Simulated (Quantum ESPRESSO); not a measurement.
# Grüneisen parameters and expansion of KI (Fm-3m)

Wanted: mode Grüneisen parameters of KI and a free-energy fit over volumes.

What experiment has found for this phase:
- volume expansion coefficient 113.7 1e-6/K near room temperature (given in “Descriptors for thermal expansion in solids”, 2017, arXiv:1701.03966)

Method: DFT LDA, scalar-relativistic, plane waves, PseudoDojo norm-conserving pseudopotentials, in Quantum ESPRESSO 7.5.

## Step 1: The starting structure

It takes space group Fm-3m (No. 225, cubic). The conventional cell has a = 7.066 Å, b = 7.066 Å, c = 7.066 Å, α = 90.00°, β = 90.00°, γ = 90.00°. K has 6 I at 3.53 Å nearest. I has 6 K at 3.53 Å nearest. Farther neighbours and most contacts between anions are not listed.

Coordinates:

```cif
data_structure
_symmetry_space_group_name_H-M 'P 1'
_symmetry_Int_Tables_number 1
_cell_length_a 4.9961
_cell_length_b 4.9961
_cell_length_c 4.9961
_cell_angle_alpha 60.000
_cell_angle_beta 60.000
_cell_angle_gamma 60.000
_cell_volume 88.18
loop_
_atom_site_label
_atom_site_type_symbol
_atom_site_fract_x
_atom_site_fract_y
_atom_site_fract_z
_atom_site_occupancy
K1 K 0.00000 0.00000 0.00000 1
I2 I 0.50000 0.50000 0.50000 1
```

## Step 2: A first coarse run

Before spending time, one coarse run tells the gap and the pressure of the starting cell.

probe.in

```
&control
   calculation = 'scf'
   prefix = 'x'
   outdir = './tmp'
   pseudo_dir = './pseudo'
   tprnfor = .true.
   tstress = .true.
   verbosity = 'high'
/
&system
   ibrav = 0
   nat = 2
   ntyp = 2
   ecutwfc = 72.0
   occupations = 'smearing'
   smearing = 'gaussian'
   degauss = 0.01
/
&electrons
   conv_thr = 1.0d-07
   mixing_beta = 0.7
   electron_maxstep = 100
/
ATOMIC_SPECIES
 K      39.0983  K.upf
 I     126.9045  I.upf
CELL_PARAMETERS angstrom
     0.000000000    3.532775000    3.532775000
     3.532775000    0.000000000    3.532775000
     3.532775000    3.532775000    0.000000000
ATOMIC_POSITIONS crystal
 K      0.000000000   0.000000000   0.000000000
 I      0.500000000   0.500000000   0.500000000
K_POINTS automatic
 4 4 4 0 0 0
```

Started as:

```
> OMP_NUM_THREADS=1 mpirun -n 8 pw.x -nk 8 -in probe.in > probe.out
```

Output:

```text
Program PWSCF v.7.5

     This program is part of the open-source Quantum ESPRESSO suite
     for quantum simulation of materials; please cite
         "P. Giannozzi et al., J. Phys.:Condens. Matter 21 395502 (2009);
         "P. Giannozzi et al., J. Phys.:Condens. Matter 29 465901 (2017);
         "P. Giannozzi et al., J. Chem. Phys. 152 154105 (2020);
     in publications or presentations arising from this work. More details at

     Message from routine setup:
     using ibrav=0 with symmetry is DISCOURAGED, use correct ibrav instead

     G-vector sticks info
     --------------------
     sticks:   dense  smooth     PW     G-vecs:    dense   smooth      PW
     Sum        1777    1777    499                49229    49229    7391

     Using Slab Decomposition

     bravais-lattice index     =            0
     lattice parameter (alat)  =       9.4413  a.u.
     unit-cell volume          =     595.0789 (a.u.)^3
     number of atoms/cell      =            2
     number of atomic types    =            2
     number of electrons       =        16.00
     number of Kohn-Sham states=           12
     kinetic-energy cutoff     =      72.0000  Ry
     charge density cutoff     =     288.0000  Ry
     scf convergence threshold =      1.0E-07
     mixing beta               =       0.7000
     number of iterations used =            8  plain     mixing
     Exchange-correlation= SLA  PW   NOGX NOGC
                           (   1   4   0   0   0   0   0)

     celldm(1)=   9.441258  celldm(2)=   0.000000  celldm(3)=   0.000000
     celldm(4)=   0.000000  celldm(5)=   0.000000  celldm(6)=   0.000000

     crystal axes: (cart. coord. in units of alat)
               a(1) = (   0.000000   0.707107   0.707107 )
               a(2) = (   0.707107   0.000000   0.707107 )
               a(3) = (   0.707107   0.707107   0.000000 )

     reciprocal axes: (cart. coord. in units 2 pi/alat)
               b(1) = ( -0.707107  0.707107  0.707107 )
               b(2) = (  0.707107 -0.707107  0.707107 )
               b(3) = (  0.707107  0.707107 -0.707107 )

     PseudoPot. # 1 for K  read from file:
     ./pseudo/K.upf
     Pseudo is Norm-conserving + core correction, Zval =  9.0
     Using radial grid of 2170 points,  6 beta functions with:
                l(1) =   0
                l(2) =   0
                l(3) =   1
                l(4) =   1
                l(5) =   2
                l(6) =   2

     PseudoPot. # 2 for I  read from file:
     ./pseudo/I.upf
     Pseudo is Norm-conserving + core correction, Zval =  7.0
     Using radial grid of 1182 points,  6 beta functions with:
                l(1) =   0
                l(2) =   0
                l(3) =   1
                l(4) =   1
                l(5) =   2
                l(6) =   2

     atomic species   valence    mass     pseudopotential
     K                 9.00    39.09830     K ( 1.00)
     I                 7.00   126.90450     I ( 1.00)

     48 Sym. Ops., with inversion, found

                                    s                        frac. trans.

      isym =  1     identity

 cryst.   s( 1) = (     1          0          0      )
                  (     0          1          0      )
                  (     0          0          1      )

 cart.    s( 1) = (  1.0000000 -0.0000000  0.0000000 )
                  ( -0.0000000  1.0000000  0.0000000 )
                  ( -0.0000000  0.0000000  1.0000000 )

      isym =  2     180 deg rotation - cart. axis [0,0,1]

 cryst.   s( 2) = (     0          1         -1      )
                  (     1          0         -1      )
                  (     0          0         -1      )

 cart.    s( 2) = ( -1.0000000  0.0000000  0.0000000 )
                  (  0.0000000 -1.0000000  0.0000000 )
                  (  0.0000000 -0.0000000  1.0000000 )

      isym =  3     180 deg rotation - cart. axis [0,1,0]

 cryst.   s( 3) = (     0         -1          1      )
                  (     0         -1          0      )
                  (     1         -1          0      )

 cart.    s( 3) = ( -1.0000000 -0.0000000 -0.0000000 )
                  (  0.0000000  1.0000000 -0.0000000 )
                  (  0.0000000  0.0000000 -1.0000000 )

      isym =  4     180 deg rotation - cart. axis [1,0,0]

 cryst.   s( 4) = (    -1          0          0      )
                  (    -1          0          1      )
                  (    -1          1          0      )

 cart.    s( 4) = (  1.0000000  0.0000000 -0.0000000 )
                  ( -0.0000000 -1.0000000 -0.0000000 )
                  ( -0.0000000 -0.0000000 -1.0000000 )

      isym =  5     180 deg rotation - cart. axis [1,1,0]

 cryst.   s( 5) = (    -1          0          1      )
[...]
cart.    s( 5) = ( -0.0000000  1.0000000 -0.0000000 )
[...]
isym =  6     180 deg rotation - cart. axis [1,-1,0]

 cryst.   s( 6) = (     0         -1          0      )
[...]
cart.    s( 6) = (  0.0000000 -1.0000000 -0.0000000 )
[...]
isym =  7      90 deg rotation - cart. axis [0,0,-1]

 cryst.   s( 7) = (     0          1          0      )
[...]
cart.    s( 7) = (  0.0000000  1.0000000  0.0000000 )
[...]
isym =  8      90 deg rotation - cart. axis [0,0,1]

 cryst.   s( 8) = (     1          0         -1      )
[...]
cart.    s( 8) = ( -0.0000000 -1.0000000  0.0000000 )
[...]
isym =  9     180 deg rotation - cart. axis [1,0,1]

 cryst.   s( 9) = (    -1          1          0      )
[...]
cart.    s( 9) = (  0.0000000  0.0000000  1.0000000 )
[...]
isym = 10     180 deg rotation - cart. axis [-1,0,1]

 cryst.   s(10) = (     0          0         -1      )
[...]
cart.    s(10) = ( -0.0000000  0.0000000 -1.0000000 )
[...]
isym = 11      90 deg rotation - cart. axis [0,1,0]

 cryst.   s(11) = (     0          0          1      )
[...]
cart.    s(11) = ( -0.0000000 -0.0000000  1.0000000 )
[...]
isym = 12      90 deg rotation - cart. axis [0,-1,0]

 cryst.   s(12) = (     1         -1          0      )
[...]
cart.    s(12) = (  0.0000000 -0.0000000 -1.0000000 )
[...]
isym = 13     180 deg rotation - cart. axis [0,1,1]

 cryst.   s(13) = (     1          0          0      )
[...]
cart.    s(13) = ( -1.0000000  0.0000000 -0.0000000 )
[...]
---- Real-time Memory Report at c_bands before calling an iterative solver
            79 MiB given to the printing process from OS
            50 MiB allocation reported by mallinfo(arena+hblkhd)
------------------
     ethr =  5.55E-07,  avg # of iterations =  6.8

     total energy              =     -86.08744844 Ry
     estimated scf accuracy    <       0.00000255 Ry

     iteration #  5     ecut=    72.00 Ry     beta= 0.70
     Davidson diagonalization with overlap

---- Real-time Memory Report at c_bands before calling an iterative solver
            80 MiB given to the printing process from OS
            52 MiB allocation reported by mallinfo(arena+hblkhd)
------------------
     ethr =  1.60E-08,  avg # of iterations =  2.8

     End of self-consistent calculation

          k = 0.0000 0.0000 0.0000 (  6183 PWs)   bands (ev):

   -27.0811 -10.7635 -10.7635 -10.7635  -9.5112   1.1097   1.1097   1.1097
     4.7114   7.4085   7.4085   7.4086

     occupation numbers
     1.0000   1.0000   1.0000   1.0000   1.0000   1.0000   1.0000   1.0000
     0.0000   0.0000   0.0000   0.0000

          k = 0.1768 0.1768-0.1768 (  6120 PWs)   bands (ev):

   -27.0800 -10.8575 -10.7649 -10.7649  -9.3537   0.3033   0.9249   0.9249
     5.8520   7.4532   8.0260   8.0260

     occupation numbers
     1.0000   1.0000   1.0000   1.0000   1.0000   1.0000   1.0000   1.0000
     0.0000   0.0000   0.0000   0.0000

          k =-0.3536-0.3536 0.3536 (  6164 PWs)   bands (ev):

   -27.0789 -10.9360 -10.7663 -10.7663  -9.2090  -0.2739   0.7581   0.7581
     6.3574   8.5566   9.0902   9.0903

     occupation numbers
     1.0000   1.0000   1.0000   1.0000   1.0000   1.0000   1.0000   1.0000
     0.0000   0.0000   0.0000   0.0000

          k = 0.3536 0.0000 0.0000 (  6126 PWs)   bands (ev):

   -27.0796 -10.8323 -10.7734 -10.7734  -9.3687   0.2828   0.8961   0.8961
     6.0857   6.4072   8.8048   9.0131

     occupation numbers
     1.0000   1.0000   1.0000   1.0000   1.0000   1.0000   1.0000   1.0000
     0.0000   0.0000   0.0000   0.0000

          k =-0.1768-0.5303 0.5303 (  6132 PWs)   bands (ev):

   -27.0785 -10.8688 -10.7842 -10.7749  -9.2854   0.0307   0.5432   0.7438
     6.5309   7.5519   8.2077   9.2162

     occupation numbers
     1.0000   1.0000   1.0000   1.0000   1.0000   1.0000   1.0000   1.0000
     0.0000   0.0000   0.0000   0.0000

          k = 0.0000-0.3536 0.3536 (  6141 PWs)   bands (ev):

   -27.0789 -10.8842 -10.7857 -10.7664  -9.2699   0.0309   0.5869   0.7688
     6.9821   7.4124   8.1077   8.6376

     occupation numbers
     1.0000   1.0000   1.0000   1.0000   1.0000   1.0000   1.0000   1.0000
     0.0000   0.0000   0.0000   0.0000

          k =-0.7071 0.0000 0.0000 (  6130 PWs)   bands (ev):

   -27.0781 -10.8131 -10.7835 -10.7835  -9.3684   0.0738   0.7308   0.7308
     5.8076   6.5912   9.6055   9.6096

     occupation numbers
     1.0000   1.0000   1.0000   1.0000   1.0000   1.0000   1.0000   1.0000
     0.0000   0.0000   0.0000   0.0000

          k =-0.7071 0.3536 0.0000 (  6080 PWs)   bands (ev):

   -27.0781 -10.8239 -10.7982 -10.7982  -9.3004   0.3521   0.3521   0.4809
     7.3512   7.3513   7.5033   9.0271

     occupation numbers
     1.0000   1.0000   1.0000   1.0000   1.0000   1.0000   1.0000   1.0000
     0.0000   0.0000   0.0000   0.0000

     the Fermi energy is     3.5805 ev

!    total energy              =     -86.08744974 Ry
     estimated scf accuracy    <       0.00000008 Ry
     smearing contrib. (-TS)   =      -0.00000000 Ry
     internal energy E=F+TS    =     -86.08744974 Ry

     The total energy is F=E-TS. E is the sum of the following terms:
     one-electron contribution =     -29.81039268 Ry
     hartree contribution      =      19.04931185 Ry
     xc contribution           =     -20.40269332 Ry
     ewald contribution        =     -54.92367560 Ry

     convergence has been achieved in   5 iterations

     Forces acting on atoms (cartesian axes, Ry/au):

     atom    1 type  1   force =     0.00000000    0.00000000    0.00000000
     atom    2 type  2   force =     0.00000000    0.00000000    0.00000000
     The non-local contrib.  to forces
     atom    1 type  1   force =    -0.00000000   -0.00000000    0.00000000
     atom    2 type  2   force =     0.00000000   -0.00000000    0.00000000
     The ionic contribution  to forces
     atom    1 type  1   force =     0.00000000    0.00000000    0.00000000
     atom    2 type  2   force =     0.00000000   -0.00000000    0.00000000
     The local contribution  to forces
     atom    1 type  1   force =     0.00000000    0.00000000    0.00000000
     atom    2 type  2   force =    -0.00000000   -0.00000000   -0.00000000
     The core correction contribution to forces
     atom    1 type  1   force =     0.00000000    0.00000000    0.00000000
     atom    2 type  2   force =    -0.00000000   -0.00000000   -0.00000000
     The Hubbard contrib.    to forces
     atom    1 type  1   force =     0.00000000    0.00000000    0.00000000
     atom    2 type  2   force =     0.00000000    0.00000000    0.00000000
     The SCF correction term to forces
     atom    1 type  1   force =     0.00000000   -0.00000000   -0.00000000
     atom    2 type  2   force =    -0.00000000    0.00000000    0.00000000

     Total force =     0.000000     Total SCF correction =     0.000000

     Computing stress (Cartesian axis) and pressure

          total   stress  (Ry/bohr**3)                   (kbar)     P=      -13.13
  -0.00008927   0.00000000   0.00000000          -13.13        0.00        0.00
   0.00000000  -0.00008927   0.00000000            0.00      -13.13        0.00
   0.00000000   0.00000000  -0.00008927            0.00        0.00      -13.13

     kinetic stress (kbar)   4422.38      0.00      0.00
                                0.00   4422.38     -0.00
                                0.00     -0.00   4422.38

     local   stress (kbar)  -4345.77     -0.00      0.00
                               -0.00  -4345.77      0.00
                                0.00      0.00  -4345.77

     nonloc. stress (kbar)   4202.57      0.00     -0.00
                                0.00   4202.57     -0.00
                               -0.00     -0.00   4202.57

     hartree stress (kbar)   1569.68      0.00      0.00
                                0.00   1569.68      0.00
                                0.00      0.00   1569.68

     exc-cor stress (kbar)    550.51      0.00      0.00
                                0.00    550.51      0.00
                                0.00      0.00    550.51

     corecor stress (kbar)  -1886.74     -0.00     -0.00
                               -0.00  -1886.74      0.00
                               -0.00      0.00  -1886.74

     ewald   stress (kbar)  -4525.76      0.00     -0.00
                                0.00  -4525.76      0.00
                               -0.00      0.00  -4525.76

     hubbard stress (kbar)      0.00      0.00      0.00
                                0.00      0.00      0.00
                                0.00      0.00      0.00

     DFT-D   stress (kbar)      0.00      0.00      0.00
[...]
XDM     stress (kbar)      0.00      0.00      0.00
[...]
dft-nl  stress (kbar)      0.00      0.00      0.00
                                0.00      0.00      0.00
                                0.00      0.00      0.00

     TS-vdW  stress (kbar)      0.00      0.00      0.00
                                0.00      0.00      0.00
                                0.00      0.00      0.00

     MDB     stress (kbar)      0.00      0.00      0.00
                                0.00      0.00      0.00
                                0.00      0.00      0.00

     3D-RISM stress (kbar)      0.00      0.00      0.00
                                0.00      0.00      0.00
                                0.00      0.00      0.00

     Writing all to output data dir ./tmp/x.save/ :
     XML data file, charge density, pseudopotentials, collected wavefunctions

   JOB DONE.
```

The job ended after 2.7 s (8 MPI ranks of Arm Neoverse V1, shared host; 21 s of CPU time).

A gap read on the k-mesh alone can miss the band edges.

Numbers from this step:

```yaml
volume_per_atom: 44.09 Å³
pressure: -1.313 GPa
gap_on_the_k_mesh: 3.602 eV
```

The start is under -1.3 GPa at this level and looks like an insulator or semiconductor on this mesh.

(Continued in part 2 of 8.)

[Logs are printed without paths, hosts, clocks, repeated set-up lines and the standing remarks that a program may print on its own settings, such as how far it seeks lower states.]

[Hosts, paths, dates, database ids (printed as entryN), source tags and the programs' standing remarks are cut or masked in the printed files.]

[A step with changed settings may run another functional than the one named; its input shows which.]

[Pressures of single members of a volume series are the stress at the run's cutoff; with an incomplete basis they can lie off −dE/dV of the same runs, and they are not shown converged.]
